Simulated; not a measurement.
# Magnetic state of MgMn2O4 from several starts, part 2 of 2

Does MgMn2O4 prefer parallel or opposed moments?

Plane-wave spin-polarised DFT; first run at PBEsol with U = 3.2 eV on Mn d; each input names its own settings.

So far, largest site moment (μB): step 2 (run 1 (ferro ++)) 3.38; step 4 (start 3: antiferro +−) 3.36; step 5 (order 4, typed as antiferro q=(0,0,1/2) +−−+) 3.36; step 6 (order 5, typed as antiferro q=(1/2,0,1/2) +−−+) 3.35; step 7 (start 6: antiferro q=(0,1/2,1/2) +−+−) 3.36.

In doubt: couplings from runs with rigid moments are approximate, which bears on exchange couplings and what follows from them.

## Step 8: Order 7, typed as antiferro q=(1/2,1/2,0) +−−+

The same order again, its shells started from the orbital state of the lowest run.

The input, input.yaml:

```yaml
crystal:
  lattice:
    - [5.8004118612, 0.0, 0.0]
    - [4.3402448817, 5.029000298, 0.0]
    - [0.0006910716, 1.1753691332, 5.3708909901]
  atoms:
    - { symbol: Mg, position: [0.0, 0.5, 0.0] }
    - { symbol: Mg, position: [0.5, 0.5, 0.0] }
    - { symbol: Mn, position: [0.334585785, 0.05389161, 0.73470597], spin: 4.5 }
    - { symbol: Mn, position: [0.834585785, 0.05389161, 0.73470597], spin: -4.5 }
    - { symbol: Mn, position: [0.665414215, 0.94610839, 0.26529403], spin: -4.5 }
    - { symbol: Mn, position: [0.165414215, 0.94610839, 0.26529403], spin: 4.5 }
    - { symbol: O, position: [0.070630245, 0.73902213, 0.13772208] }
    - { symbol: O, position: [0.570630245, 0.73902213, 0.13772208] }
    - { symbol: O, position: [0.76379301, 0.81496343, 0.67643357] }
    - { symbol: O, position: [0.26379301, 0.81496343, 0.67643357] }
    - { symbol: O, position: [0.929369755, 0.26097787, 0.86227792] }
    - { symbol: O, position: [0.429369755, 0.26097787, 0.86227792] }
    - { symbol: O, position: [0.23620699, 0.18503657, 0.32356643] }
    - { symbol: O, position: [0.73620699, 0.18503657, 0.32356643] }
magnetization:
  spin_polarized: true
kpoints:
  mp_grid: { grid: [5, 5, 4] }
hamiltonian:
  xc: pbesol
  hubbard:
    occupation_matrices:
      a1_more:
        matrix:
          - [0.9903, -0.0023, -0.0054, 0.0011, 0.0056]
          - [-0.0023, 0.9385, -0.002, 0.0003, 0.154]
          - [-0.0054, -0.002, 0.9925, 0.0005, 0.0048]
          - [0.0011, 0.0003, 0.0005, 0.9957, -0.0007]
          - [0.0056, 0.154, 0.0048, -0.0007, 0.5891]
      a1_less:
        matrix:
          - [0.1383, 0.0004, 0.0278, -0.0132, 0.001]
          - [0.0004, 0.1001, 0.0014, -0.0004, -0.0642]
          - [0.0278, 0.0014, 0.089, 0.0044, 0.0023]
          - [-0.0132, -0.0004, 0.0044, 0.0923, -0.0006]
          - [0.001, -0.0642, 0.0023, -0.0006, 0.2545]
      a2_more:
        matrix:
          - [0.9903, -0.0023, -0.0054, 0.0011, 0.0056]
          - [-0.0023, 0.9385, -0.002, 0.0003, 0.154]
          - [-0.0054, -0.002, 0.9925, 0.0005, 0.0048]
          - [0.0011, 0.0003, 0.0005, 0.9957, -0.0007]
          - [0.0056, 0.154, 0.0048, -0.0007, 0.5891]
      a2_less:
        matrix:
          - [0.1383, 0.0004, 0.0278, -0.0132, 0.001]
          - [0.0004, 0.1001, 0.0014, -0.0004, -0.0642]
          - [0.0278, 0.0014, 0.089, 0.0044, 0.0023]
          - [-0.0132, -0.0004, 0.0044, 0.0923, -0.0006]
          - [0.001, -0.0642, 0.0023, -0.0006, 0.2545]
    sites:
      - { site: 2, l: d, u_eff: 3.2, starting_ns: [{ spin: up, occupation_matrix: a1_more }, { spin: down, occupation_matrix: a1_less }] }
      - { site: 3, l: d, u_eff: 3.2, starting_ns: [{ spin: up, occupation_matrix: a1_less }, { spin: down, occupation_matrix: a1_more }] }
      - { site: 4, l: d, u_eff: 3.2, starting_ns: [{ spin: up, occupation_matrix: a2_less }, { spin: down, occupation_matrix: a2_more }] }
      - { site: 5, l: d, u_eff: 3.2, starting_ns: [{ spin: up, occupation_matrix: a2_more }, { spin: down, occupation_matrix: a2_less }] }
    projectors: ortho-atomic
scf:
  occupations: { method: fermi_dirac, width: 0.1 }
  lower_state_search: "off"
checkpoint:
  write: ground.run
  compress: false
  write_wavefunctions: false
  write_every: 100000
```

On the command line:

```sh
$ dft run input.yaml --threads 4 --pin off --max-ram 8192MiB --backend cpu --events-out ev --progress --plain --runs-dir out
```

Wall time 16 s (4 threads of Arm Neoverse V2, shared host); peak memory 1.4 GiB.

The run ends antiferromagnetic, with moments up to 3.34 μB, 6.84 meV an atom below the first run in free energy.

It ends on the same state as the earlier run of this order.

## Step 9: Run 8 (antiferro +−)

The same order again, its shells started from the orbital state of the lowest run.

The input, input.yaml:

```yaml
crystal:
  lattice:
    - [2.9002059306, 0.0, 0.0]
    - [1.4400389511, 5.029000298, 0.0]
    - [0.0006910716, 1.1753691332, 5.3708909901]
  atoms:
    - { symbol: Mg, position: [0.5, 0.5, 0.0] }
    - { symbol: Mn, position: [0.72306318, 0.05389161, 0.73470597], spin: 4.5 }
    - { symbol: Mn, position: [0.27693682, 0.94610839, 0.26529403], spin: -4.5 }
    - { symbol: O, position: [0.88028262, 0.73902213, 0.13772208] }
    - { symbol: O, position: [0.34254945, 0.81496343, 0.67643357] }
    - { symbol: O, position: [0.11971738, 0.26097787, 0.86227792] }
    - { symbol: O, position: [0.65745055, 0.18503657, 0.32356643] }
magnetization:
  spin_polarized: true
kpoints:
  mp_grid: { grid: [8, 6, 4] }
hamiltonian:
  xc: pbesol
  hubbard:
    occupation_matrices:
      a1_more:
        matrix:
          - [0.9903, -0.0023, -0.0054, 0.0011, 0.0056]
          - [-0.0023, 0.9385, -0.002, 0.0003, 0.154]
          - [-0.0054, -0.002, 0.9925, 0.0005, 0.0048]
          - [0.0011, 0.0003, 0.0005, 0.9957, -0.0007]
          - [0.0056, 0.154, 0.0048, -0.0007, 0.5891]
      a1_less:
        matrix:
          - [0.1383, 0.0004, 0.0278, -0.0132, 0.001]
          - [0.0004, 0.1001, 0.0014, -0.0004, -0.0642]
          - [0.0278, 0.0014, 0.089, 0.0044, 0.0023]
          - [-0.0132, -0.0004, 0.0044, 0.0923, -0.0006]
          - [0.001, -0.0642, 0.0023, -0.0006, 0.2545]
      a2_more:
        matrix:
          - [0.9903, -0.0023, -0.0054, 0.0011, 0.0056]
          - [-0.0023, 0.9385, -0.002, 0.0003, 0.154]
          - [-0.0054, -0.002, 0.9925, 0.0005, 0.0048]
          - [0.0011, 0.0003, 0.0005, 0.9957, -0.0007]
          - [0.0056, 0.154, 0.0048, -0.0007, 0.5891]
      a2_less:
        matrix:
          - [0.1383, 0.0004, 0.0278, -0.0132, 0.001]
          - [0.0004, 0.1001, 0.0014, -0.0004, -0.0642]
          - [0.0278, 0.0014, 0.089, 0.0044, 0.0023]
          - [-0.0132, -0.0004, 0.0044, 0.0923, -0.0006]
          - [0.001, -0.0642, 0.0023, -0.0006, 0.2545]
    sites:
      - { site: 1, l: d, u_eff: 3.2, starting_ns: [{ spin: up, occupation_matrix: a1_more }, { spin: down, occupation_matrix: a1_less }] }
      - { site: 2, l: d, u_eff: 3.2, starting_ns: [{ spin: up, occupation_matrix: a2_less }, { spin: down, occupation_matrix: a2_more }] }
    projectors: ortho-atomic
scf:
  occupations: { method: fermi_dirac, width: 0.1 }
  lower_state_search: "off"
checkpoint:
  write: ground.run
  compress: false
  write_wavefunctions: false
  write_every: 100000
```

Elapsed: 20 s, on 4 threads; peak memory 0.81 GiB.

The run ends antiferromagnetic, with moments up to 3.36 μB, 1.28 meV an atom below the first run in free energy.

It ends on the same state as the earlier run of this order.

## Step 10: Order 9, typed as ferro ++

An open shell under U can end in several orbital states, so this order is run again from the occupation matrices of the lowest run so far.

input.yaml, as its differences from that of step 9:

```diff
@@ -8,3 +8,3 @@
     - { symbol: Mn, position: [0.72306318, 0.05389161, 0.73470597], spin: 4.5 }
-    - { symbol: Mn, position: [0.27693682, 0.94610839, 0.26529403], spin: -4.5 }
+    - { symbol: Mn, position: [0.27693682, 0.94610839, 0.26529403], spin: 4.5 }
     - { symbol: O, position: [0.88028262, 0.73902213, 0.13772208] }
@@ -51,3 +51,3 @@
       - { site: 1, l: d, u_eff: 3.2, starting_ns: [{ spin: up, occupation_matrix: a1_more }, { spin: down, occupation_matrix: a1_less }] }
-      - { site: 2, l: d, u_eff: 3.2, starting_ns: [{ spin: up, occupation_matrix: a2_less }, { spin: down, occupation_matrix: a2_more }] }
+      - { site: 2, l: d, u_eff: 3.2, starting_ns: [{ spin: up, occupation_matrix: a2_more }, { spin: down, occupation_matrix: a2_less }] }
     projectors: ortho-atomic
```

The job ended after 12 s (4 threads; peak memory 0.81 GiB; 44 s of CPU time).

The run ends ferromagnetic, with moments up to 3.38 μB.

It ends on the same state as the earlier run of this order.

## Step 11: Run 10 (antiferro q=(0,0,1/2) +−−+)

The same order again, its shells started from the orbital state of the lowest run.

The input, input.yaml:

```yaml
crystal:
  lattice:
    - [2.9002059306, 0.0, 0.0]
    - [1.4400389511, 5.029000298, 0.0]
    - [0.0013821432, 2.3507382664, 10.7417819802]
  atoms:
    - { symbol: Mg, position: [0.5, 0.5, 0.0] }
    - { symbol: Mg, position: [0.5, 0.5, 0.5] }
    - { symbol: Mn, position: [0.72306318, 0.05389161, 0.367352985], spin: 4.5 }
    - { symbol: Mn, position: [0.72306318, 0.05389161, 0.867352985], spin: -4.5 }
    - { symbol: Mn, position: [0.27693682, 0.94610839, 0.132647015], spin: -4.5 }
    - { symbol: Mn, position: [0.27693682, 0.94610839, 0.632647015], spin: 4.5 }
    - { symbol: O, position: [0.88028262, 0.73902213, 0.06886104] }
    - { symbol: O, position: [0.88028262, 0.73902213, 0.56886104] }
    - { symbol: O, position: [0.34254945, 0.81496343, 0.338216785] }
    - { symbol: O, position: [0.34254945, 0.81496343, 0.838216785] }
    - { symbol: O, position: [0.11971738, 0.26097787, 0.43113896] }
    - { symbol: O, position: [0.11971738, 0.26097787, 0.93113896] }
    - { symbol: O, position: [0.65745055, 0.18503657, 0.161783215] }
    - { symbol: O, position: [0.65745055, 0.18503657, 0.661783215] }
magnetization:
  spin_polarized: true
kpoints:
  mp_grid: { grid: [8, 6, 2] }
hamiltonian:
  xc: pbesol
  hubbard:
    occupation_matrices:
      a1_more:
        matrix:
          - [0.9903, -0.0023, -0.0054, 0.0011, 0.0056]
          - [-0.0023, 0.9385, -0.002, 0.0003, 0.154]
          - [-0.0054, -0.002, 0.9925, 0.0005, 0.0048]
          - [0.0011, 0.0003, 0.0005, 0.9957, -0.0007]
          - [0.0056, 0.154, 0.0048, -0.0007, 0.5891]
      a1_less:
        matrix:
          - [0.1383, 0.0004, 0.0278, -0.0132, 0.001]
          - [0.0004, 0.1001, 0.0014, -0.0004, -0.0642]
          - [0.0278, 0.0014, 0.089, 0.0044, 0.0023]
          - [-0.0132, -0.0004, 0.0044, 0.0923, -0.0006]
          - [0.001, -0.0642, 0.0023, -0.0006, 0.2545]
      a2_more:
        matrix:
          - [0.9903, -0.0023, -0.0054, 0.0011, 0.0056]
          - [-0.0023, 0.9385, -0.002, 0.0003, 0.154]
          - [-0.0054, -0.002, 0.9925, 0.0005, 0.0048]
          - [0.0011, 0.0003, 0.0005, 0.9957, -0.0007]
          - [0.0056, 0.154, 0.0048, -0.0007, 0.5891]
      a2_less:
        matrix:
          - [0.1383, 0.0004, 0.0278, -0.0132, 0.001]
          - [0.0004, 0.1001, 0.0014, -0.0004, -0.0642]
          - [0.0278, 0.0014, 0.089, 0.0044, 0.0023]
          - [-0.0132, -0.0004, 0.0044, 0.0923, -0.0006]
          - [0.001, -0.0642, 0.0023, -0.0006, 0.2545]
    sites:
      - { site: 2, l: d, u_eff: 3.2, starting_ns: [{ spin: up, occupation_matrix: a1_more }, { spin: down, occupation_matrix: a1_less }] }
      - { site: 3, l: d, u_eff: 3.2, starting_ns: [{ spin: up, occupation_matrix: a1_less }, { spin: down, occupation_matrix: a1_more }] }
      - { site: 4, l: d, u_eff: 3.2, starting_ns: [{ spin: up, occupation_matrix: a2_less }, { spin: down, occupation_matrix: a2_more }] }
      - { site: 5, l: d, u_eff: 3.2, starting_ns: [{ spin: up, occupation_matrix: a2_more }, { spin: down, occupation_matrix: a2_less }] }
    projectors: ortho-atomic
scf:
  occupations: { method: fermi_dirac, width: 0.1 }
  lower_state_search: "off"
checkpoint:
  write: ground.run
  compress: false
  write_wavefunctions: false
  write_every: 100000
```

Wall time 31 s (4 threads); peak memory 1.5 GiB.

The run ends antiferromagnetic, with moments up to 3.36 μB, 1.28 meV an atom above the first run in free energy.

It ends on the same state as the earlier run of this order.

## Step 12: Ranking

Lowest of the starts tried; no proof of the ground state. Ranking, by row:

```
                 typed order        final state  order kept  energy over the lowest (meV an atom)  energy (meV a magnetic atom)  largest moment (μB)  net moment (μB a cell)  atoms
antiferro q=(1/2,0,1/2) +--+  antiferromagnetic         yes                                     0                             0                3.346                       0     14
antiferro q=(1/2,1/2,0) +--+  antiferromagnetic         yes                                 1.295                         4.532                3.342                       0     14
                antiferro +-  antiferromagnetic         yes                                 6.852                         23.98                3.358                       0      7
                    ferro ++      ferromagnetic         yes                                 8.136                         28.48                 3.38                       8      7
  antiferro q=(0,0,1/2) +--+  antiferromagnetic         yes                                 9.416                         32.96                3.362                       0     14
antiferro q=(0,1/2,1/2) +-+-  antiferromagnetic         yes                                 10.15                         35.52                3.359                       0     14
```

## Step 13: Do the couplings give these energies?

Couplings from a run on the lowest state (rigid moments), the nearest shells, then any above a tenth of the largest J:

```
 pair  distance (Å)  mean J (meV)  range within the shell (meV)
Mn–Mn          2.90         -5.48                             0
Mn–Mn          3.11        0.0654                          0.66
Mn–Mn          3.20         -2.44                          0.20
Mn–Mn          4.67       -0.0649                             0
Mn–Mn          5.15        3.4e-4                         0.034
Mn–Mn          5.20         0.171                             0
Mn–Mn          5.23         0.105                             0
Mn–Mn          5.50      -0.00218                         0.099
```

With E = −Σ J e·e over ordered pairs, summed pair by pair out to 9.88 Å, the orders cost (meV a magnetic atom):

```
                 typed order  self-consistent  from the couplings
antiferro q=(1/2,0,1/2) +--+              0.0                 0.0
antiferro q=(1/2,1/2,0) +--+              4.5                 5.5
                antiferro +-             24.0                18.4
                    ferro ++             28.5                26.6
  antiferro q=(0,0,1/2) +--+             33.0                30.1
antiferro q=(0,1/2,1/2) +-+-             35.5                32.6
```

## Step 14: What came out

```yaml
lowest_state_found: antiferromagnetic (typed antiferro q=(1/2,0,1/2) +−−+)
largest_site_moment_in_that_state: 3.35 μB
net_moment_a_cell_in_that_state: 0 μB
next_state: antiferromagnetic, 4.53 meV a magnetic atom higher
```

**Reading.** Of the runs that finished, the antiferromagnetic state from the start «antiferro q=(1/2,0,1/2) +−−+» lies lowest, with moments up to 3.35 μB, 4.5 meV a magnetic atom below the next, another antiferromagnetic state. The moments on Mn change by no more than 2 % between the orders, so they keep their size. The couplings rank the orders as the self-consistent runs do; the largest miss is 5.58 meV, on an order at 24.0 meV.

Caveats: The k meshes of the cells are not all equivalent, which blurs small differences. Only 6 distinct collinear end states were compared; further patterns, canted and longer-period orders are not in the ranking. The cell is a computed entry of a database, at its computed volume; whether it is the phase that this substance takes at low temperature was not checked, so the results belong to this structure alone. The program's own search for lower states was off in the run that this rests on.

[Logs and program files are shortened in this print: banners, set-up blocks, solver, clock and traceback lines can be left out without a mark of their own.]

[Logs are printed without paths, hosts, clocks, repeated set-up lines and the standing remarks that a program may print on its own settings, such as how far it seeks lower states.]

[Hosts, paths, dates, database ids (printed as entryN), source tags and the programs' standing remarks are cut or masked in the printed files.]

[Where a cell is said to come from a database of computed structures, the database is the Materials Project.]
